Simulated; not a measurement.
# Charge state −1 of V_O in MgO (Fm-3m)

One charge state (−1) of a vacancy in MgO (Fm-3m), run in a cell of 54 host atoms with 1 O taken out.

Program: an electronic-structure code. Level of theory: plane-wave PAW DFT, r2SCAN; relaxation and single points of a defect supercell at fixed charge in a uniform background. Results are calculated unless marked as measured.

This is a report of a sequence of runs, with most program output left out.

## Step 1: The structure

The cell holds 53 atoms: 27 Mg and 26 O. Cell: a = 8.925 Å, b = 8.925 Å, c = 8.925 Å, α = 60.0°, β = 60.0°, γ = 60.0°. It derives from MgO (space group Fm-3m). Nearest the centre at fractional (0.500, 0.500, 0.500): Mg46 at 2.10 Å, Mg50 at 2.10 Å, Mg34 at 2.10 Å, Mg28 at 2.10 Å, Mg44 at 2.10 Å, Mg32 at 2.10 Å, O29 at 2.98 Å, O12 at 2.98 Å. The cell carries charge −1.

As a file:

```xyz
53
Lattice="0.0000 6.3112 6.3112 6.3112 0.0000 6.3112 6.3112 6.3112 0.0000" Properties=species:S:1:pos:R:3 pbc="T T T"
Mg    0.0000    0.0000    0.0000
O     2.1037    2.1037    2.1037
Mg    2.1037    2.1037    0.0000
O     4.2075    4.2075    2.1037
Mg    4.2075    4.2075    0.0000
O     6.3112    6.3112    2.1037
Mg    2.1037    0.0000    2.1037
O     4.2075    2.1037    4.2075
Mg    4.2075    2.1037    2.1037
O     6.3112    4.2075    4.2075
Mg    6.3112    4.2075    2.1037
O     8.4150    6.3112    4.2075
Mg    4.2075    0.0000    4.2075
O     6.3112    2.1037    6.3112
Mg    6.3112    2.1037    4.2075
O     8.4150    4.2075    6.3112
Mg    8.4150    4.2075    4.2075
O    10.5187    6.3112    6.3112
Mg    0.0000    2.1037    2.1037
O     2.1037    4.2075    4.2075
Mg    2.1037    4.2075    2.1037
O     4.2075    6.3112    4.2075
Mg    4.2075    6.3112    2.1037
O     6.3112    8.4150    4.2075
Mg    2.1037    2.1037    4.2075
O     4.2075    4.2075    6.3112
Mg    4.2075    4.2075    4.2075
Mg    6.3112    6.3112    4.2075
O     8.4150    8.4150    6.3112
Mg    4.2075    2.1037    6.3112
O     6.3112    4.2075    8.4150
Mg    6.3112    4.2075    6.3112
O     8.4150    6.3112    8.4150
Mg    8.4150    6.3112    6.3112
O    10.5187    8.4150    8.4150
Mg    0.0000    4.2075    4.2075
O     2.1037    6.3112    6.3112
Mg    2.1037    6.3112    4.2075
O     4.2075    8.4150    6.3112
Mg    4.2075    8.4150    4.2075
O     6.3112   10.5187    6.3112
Mg    2.1037    4.2075    6.3112
O     4.2075    6.3112    8.4150
Mg    4.2075    6.3112    6.3112
O     6.3112    8.4150    8.4150
Mg    6.3112    8.4150    6.3112
O     8.4150   10.5187    8.4150
Mg    4.2075    4.2075    8.4150
O     6.3112    6.3112   10.5187
Mg    6.3112    6.3112    8.4150
O     8.4150    8.4150   10.5187
Mg    8.4150    8.4150    8.4150
O    10.5187   10.5187   10.5187
```

Screening for the image-charge correction: ε∞ = 3.24, ε0 = 10.37, from a response run on this crystal (DFPT, PBEsol) at that run's own cell.

The cell's shortest repeat is 8.9 Å.

The run is spin-polarised, with the moment locked to 1 μB.

## Step 2: Relaxing the atoms, r2SCAN

Random displacements of about 0.05 Å break the site symmetry at the start, so that the relaxation can reach a distorted minimum if there is one. Forces are taken at one point at (¼, ¼, ¼). The cell holds 1 electron more than the neutral one, with a uniform background that keeps it neutral on the whole. The electron count is odd, so at least one spin is unpaired; this run locks the moment at 1 μB.

Contents of qm1_M1.relax/input.yaml:

```yaml
crystal:
  lattice:
    - [0.0, 2.10374764, 2.10374764]
    - [2.10374764, 0.0, 2.10374764]
    - [2.10374764, 2.10374764, 0.0]
  atoms:
    - { symbol: Mg, position: [0.0, 0.0, 0.0] }
    - { symbol: O, position: [0.5, 0.5, 0.5] }
  supercell: [3, 3, 3]
  defects: [{ vacancy: 27 }]
total_charge: -1
basis:
  ecutwfc: 500
  xc_grid: 2
hamiltonian:
  xc: r2scan
  pseudopotentials: { kind: paw, paw: { folder: soft_1 } }
kpoints:
  mp_grid: { grid: [1, 1, 1], shift: [0.25, 0.25, 0.25] }
magnetization:
  spin_polarized: true
  initial_magnetization: 1
  spin_locking: { lock_magnetization: hard }
scf:
  occupations: { method: fixed }
  max_iter: 100
output:
  forces: true
  charged_corrections: { epsilon: 3.24, static_epsilon: 10.37 }
relax:
  f_tol: 0.02
  max_steps: 80
  random_displacement: { amplitude: 0.05, seed: 4052 }
checkpoint:
  write: "../qm1_M1.relax.run"
  compress: false
  write_wavefunctions: true
  write_every: 100000
```

Started as:

```console
$ dft run input.yaml --threads 4 --pin off --max-ram 7536MiB --backend cpu --events-out ev --progress --plain --runs-dir out
```

It took 1.9 min on 4 threads of Arm Neoverse V2, shared host; peak memory 2.4 GiB.

Relaxation path:

| step | energy less that of the first step (eV) | largest force component (eV/Å) |
| --- | --- | --- |
| 1 | 0.0000 | 0.9273 |
| 2 | -0.4795 | 0.4793 |
| 3 | -0.7279 | 0.0417 |
| 4 | -0.7283 | 0.0355 |
| 5 | -0.7288 | 0.0050 |

The atoms that moved most (Å, from the sites as typed, ahead of the random displacement):

| atom | dx | dy | dz | length |
| --- | --- | --- | --- | --- |
| Mg44 | -0.011 | -0.004 | -0.004 | 0.012 |
| Mg34 | 0.011 | 0.004 | 0.004 | 0.012 |
| Mg46 | 0.004 | 0.011 | 0.003 | 0.012 |
| Mg50 | 0.004 | 0.004 | 0.011 | 0.012 |
| Mg32 | -0.004 | -0.011 | -0.004 | 0.012 |
| Mg28 | -0.004 | -0.004 | -0.011 | 0.012 |
| O22 | -0.007 | 0.002 | -0.007 | 0.010 |
| O33 | 0.007 | -0.003 | 0.007 | 0.010 |

The largest force component ends at 0.0050 eV/Å, within the tolerance of 0.02 eV/Å. The energy fell by 0.73 eV, counted from the randomly displaced start.

The atoms nearest to the centre after the run:

| atom | distance (Å) |
| --- | --- |
| Mg46 | 2.113 |
| Mg28 | 2.115 |
| Mg50 | 2.115 |
| Mg34 | 2.115 |
| Mg44 | 2.115 |
| Mg32 | 2.117 |
| O39 | 2.981 |
| O24 | 2.981 |
| O12 | 2.982 |
| O43 | 2.982 |
| O29 | 2.983 |
| O45 | 2.983 |
| O16 | 2.983 |
| O31 | 2.983 |
| O33 | 2.984 |
| O22 | 2.985 |

## Step 3: Single point on the relaxed structure

The relaxed structure is kept and the sampling changed to a 2×2×2 shifted mesh. This run also reports how far each state near the gap is spread, and the spin density at the nuclei.

The sampling is now a 2×2×2 shifted mesh.

Contents of qm1_M1.point/input.yaml:

```yaml
crystal:
  checkpoint: "../qm1_M1.relax.run"
  host: checkpoint
total_charge: -1
basis:
  ecutwfc: 500
  xc_grid: 2
hamiltonian:
  xc: r2scan
  pseudopotentials: { kind: paw, paw: { folder: soft_1 } }
kpoints:
  mp_grid: { grid: [2, 2, 2], shift: [0.5, 0.5, 0.5] }
magnetization:
  spin_polarized: true
  initial_magnetization: 1
  spin_locking: { lock_magnetization: hard }
scf:
  occupations: { method: fermi_dirac, width: 0.01 }
  max_iter: 100
output:
  forces: true
  eigenvalues: true
  charged_corrections:
    epsilon: 3.24
    static_epsilon: 10.37
    defect_position: [0.5, 0.5, 0.5]
  eigenstates: { localisation: true }
  populations: true
  efg: {}
checkpoint:
  read: "../qm1_M1.relax.run"
  write: "../qm1_M1.point.run"
  compress: false
  write_wavefunctions: false
  write_every: 100000
```

It took 2.1 min on 4 threads; peak memory 3.8 GiB; 8.1 min of CPU time.

Under r2SCAN at a 2×2×2 shifted mesh the largest force component on this structure is 0.32 eV/Å, so it isn't at rest in these settings.

From eigenstates.tsv, first k-point; energies on the run's zero. The participation number counts the atoms that a state is spread over, of 53; bands count from 0.

| spin | band | energy (eV) | occupation | participation | largest share on | share |
| --- | --- | --- | --- | --- | --- | --- |
| down | 207 | 7.018 | 1.00 | 28.9 | O53 | 0.05 |
| down | 208 | 7.140 | 1.00 | 26.6 | O2 | 0.06 |
| down | 209 | 7.140 | 1.00 | 26.6 | O12 | 0.06 |
| down | 210 | 7.408 | 1.00 | 26.7 | O2 | 0.06 |
| down | 211 | 7.408 | 1.00 | 26.7 | O12 | 0.06 |
| down | 212 | 10.511 | 1.00 | 11.7 | Mg28 | 0.12 |
| down | 213 | 13.919 | 0.00 | 51.1 | Mg1 | 0.02 |
| down | 214 | 15.058 | 0.00 | 27.7 | Mg32 | 0.06 |
| down | 215 | 15.518 | 0.00 | 17.9 | Mg32 | 0.11 |
| down | 216 | 15.519 | 0.00 | 17.9 | Mg34 | 0.11 |
| down | 217 | 16.082 | 0.00 | 49.5 | Mg32 | 0.03 |
| up | 208 | 7.116 | 1.00 | 26.5 | O2 | 0.06 |
| up | 209 | 7.116 | 1.00 | 26.5 | O12 | 0.06 |
| up | 210 | 7.383 | 1.00 | 27.1 | O2 | 0.06 |
| up | 211 | 7.383 | 1.00 | 27.0 | O12 | 0.06 |
| up | 212 | 10.257 | 1.00 | 12.0 | Mg28 | 0.11 |
| up | 213 | 13.853 | 1.00 | 51.3 | Mg1 | 0.02 |
| up | 214 | 15.016 | 0.00 | 28.1 | Mg34 | 0.06 |
| up | 215 | 15.220 | 0.00 | 15.6 | Mg32 | 0.12 |
| up | 216 | 15.221 | 0.00 | 15.6 | Mg34 | 0.12 |
| up | 217 | 16.018 | 0.00 | 49.5 | Mg32 | 0.03 |
| up | 218 | 16.276 | 0.00 | 51.0 | O53 | 0.03 |

Löwdin populations of the atoms near the centre, and their excess over far atoms of the same element, which can also hold differences between inequivalent host sites (the log counts sites from 0):

| atom | distance from the centre (Å) | electrons | excess |
| --- | --- | --- | --- |
| Mg46 | 2.11 | 8.619 | 0.164 |
| Mg28 | 2.11 | 8.620 | 0.164 |
| Mg50 | 2.11 | 8.619 | 0.164 |
| Mg34 | 2.11 | 8.619 | 0.163 |
| Mg44 | 2.12 | 8.619 | 0.163 |
| Mg32 | 2.12 | 8.620 | 0.164 |
| O39 | 2.98 | 7.441 | 0.003 |
| O24 | 2.98 | 7.441 | 0.003 |

The atoms' spheres hold 0.39 of the 1 μB, none over 0.02 μB.

Contact couplings A = (2/3) μ0 ge μB gN μN ρs / (2S h), for each element's most abundant magnetic isotope:

| atom | isotope | distance from the centre (Å) | contact spin density (e/Å³) | A (MHz) |
| --- | --- | --- | --- | --- |
| O16 | 17O | 2.98 | 1.02 | -91.3 |
| O39 | 17O | 2.98 | 1.02 | -91.3 |
| O24 | 17O | 2.98 | 1.02 | -91.3 |
| O31 | 17O | 2.98 | 1.02 | -91.3 |
| O43 | 17O | 2.98 | 1.02 | -91.2 |
| O12 | 17O | 2.98 | 1.01 | -91.2 |
| O53 | 17O | 5.15 | 0.764 | -68.6 |
| O2 | 17O | 5.15 | 0.763 | -68.6 |
| O14 | 17O | 4.21 | 0.701 | -62.9 |
| O41 | 17O | 4.20 | 0.700 | -62.9 |

## Step 4: A twin run

The first relaxation is repeated from undisplaced atoms, with a change in its input.

Contents of qm1_M1.try0/input.yaml:

```yaml
crystal:
  lattice:
    - [0.0, 2.10374764, 2.10374764]
    - [2.10374764, 0.0, 2.10374764]
    - [2.10374764, 2.10374764, 0.0]
  atoms:
    - { symbol: Mg, position: [0.0, 0.0, 0.0] }
    - { symbol: O, position: [0.5, 0.5, 0.5] }
  supercell: [3, 3, 3]
  defects: [{ vacancy: 27 }]
total_charge: -1
basis:
  ecutwfc: 500
  xc_grid: 2
hamiltonian:
  xc: r2scan
  pseudopotentials: { kind: paw, paw: { folder: soft_1 } }
kpoints:
  mp_grid: { grid: [1, 1, 1], shift: [0.25, 0.25, 0.25] }
magnetization:
  spin_polarized: true
  initial_magnetization: 1
  spin_locking: { lock_magnetization: hard }
scf:
  occupations: { method: fermi_dirac, width: 0.01 }
  max_iter: 100
output:
  forces: true
  charged_corrections:
    epsilon: 3.24
    static_epsilon: 10.37
    defect_position: [0.5, 0.5, 0.5]
relax:
  f_tol: 0.02
  max_steps: 40
  escape_saddle: false
```

Run time: 51 s. Hardware: 4 threads; peak memory 2 GiB; 3.4 min of CPU time.

The change under test: symmetric start. Keys that steer the run, such as step limits, occupations and the start, can differ too, as the input shows.

Relaxation path:

| step | energy less that of the first step (eV) | largest force component (eV/Å) |
| --- | --- | --- |
| 1 | 0.0000 | 0.1464 |
| 2 | -0.0104 | 0.0519 |
| 3 | -0.0127 | 0.0166 |

Forces are held to the 12 operations that the run works with; a distortion that breaks them can't arise in this run.

The atoms that moved most (Å):

| atom | dx | dy | dz | length |
| --- | --- | --- | --- | --- |
| Mg46 | 0.004 | 0.011 | 0.004 | 0.012 |
| Mg34 | 0.011 | 0.004 | 0.004 | 0.012 |
| Mg50 | 0.004 | 0.004 | 0.011 | 0.012 |
| Mg28 | -0.004 | -0.004 | -0.011 | 0.012 |
| Mg44 | -0.011 | -0.004 | -0.004 | 0.012 |
| Mg32 | -0.004 | -0.011 | -0.004 | 0.012 |
| O29 | 0.006 | 0.006 | -0.002 | 0.008 |
| O45 | -0.002 | 0.006 | 0.006 | 0.008 |

With the change (symmetric start) the relaxation ends 0.000 eV above the first, level with it.

From the caveats of place-levels on the r2SCAN run of this state at a 2×2×2 shifted mesh, each cut to its opening words:

- charge −1 (1 μB): it parts from the run at its places by a charge that spreads by about 2.3 Å along one vector (1.3 Å or more is wide), by its potential at epsilon 3.24, taken [...]
- charge −1 (1 μB): a band-filling correction moves a carrier to the host's band edge, which changes its energy by -1.152 eV
- charge −1 (1 μB): its alignment with the host at atomic sites is doubtful: the cell is too small to show whether the defect's potential has decayed: take a larger one
- charge −1 (1 μB): the host's ions (past the first shell or, of a walk that freed a part, those that it held) aren't shown at rest: they stand up to 0.010 Å off their sites, 0.18 [...]
- charge −1 (1 μB): its moments are held at its close (magnetization.spin_locking), by a field of 0.158 eV a Bohr magneton, and its energy and levels are of the state that this [...]
- charge −1 (1 μB): flagged: stability check not made

The relaxation ends 0.2 meV an atom lower, with a largest force component of 0.017 eV/Å.

## Step 5: Summary of results

| Item | Value |
| --- | --- |
| charge | −1 |
| total moment | 1.00 μB, locked in the input |
| energy gained in the first finished relaxation of this state as set up | 0.73 eV, from the randomly displaced start |
| largest displacement from the ideal sites | 0.01 Å |
| atoms nearest to the centre | Mg 2.11, Mg 2.11, Mg 2.11, Mg 2.11, Mg 2.12, Mg 2.12 Å |
| states at the filling edge | highest filled above lowest empty |

**Reading.** At charge −1 the cell relaxes by 0.73 eV from its start (a figure that depends in part on that start) in its first finished relaxation; after the last one (r2SCAN) atoms stand up to 0.01 Å from the ideal sites. place-levels (r2SCAN) holds charge −1 at 1 μB, and puts (0/−1) at 5.72 eV (with band filling) above the valence top, with a gap of 5.68 eV. The energy fell by 0.729 eV from the randomly displaced start; against the sites as typed, Mg44 ends farthest off, by 0.01 Å. Against a neutral run at the same places, place-levels reads the difference in charge as wide (2.26 Å where it is widest against the cell, wide from 1.26 Å); the carrier so read can be that of either run. Under r2SCAN at a 2×2×2 shifted mesh, the highest filled level lies above the lowest empty one, over k-points or spin channels, under a smearing of 0.01 eV. Under r2SCAN at a 2×2×2 shifted mesh, the place-levels run that reads this state adds a band-filling term of -1.15 eV, which it does where it finds carriers beyond a band edge of the host. Under r2SCAN the spin or a carrier reads as spread out; as far as it is, those hyperfine couplings shrink as the cell grows and aren't those of a centre alone. With the change (symmetric start) the relaxation ends 0.000 eV above the first, level with it. Limits: the images are only 8.9 Å apart; r2SCAN makes the gap too small and tends to spread out bound carriers; force components of up to 0.32 eV/Å remain in a run at the final settings.

[Logs are printed without paths, hosts, clocks, repeated set-up lines and the standing remarks that a program may print on its own settings, such as how far it seeks lower states.]

[Hosts, paths, dates, database ids (printed as entryN), source tags and the programs' standing remarks are cut or masked in the printed files.]

[A defect's name tells the site on which it was built; relaxed atoms can leave that site.]

[For some hosts the program warned that the k-mesh of the response run may be too coarse for force constants and the static dielectric constant; such warnings are not shown here.]
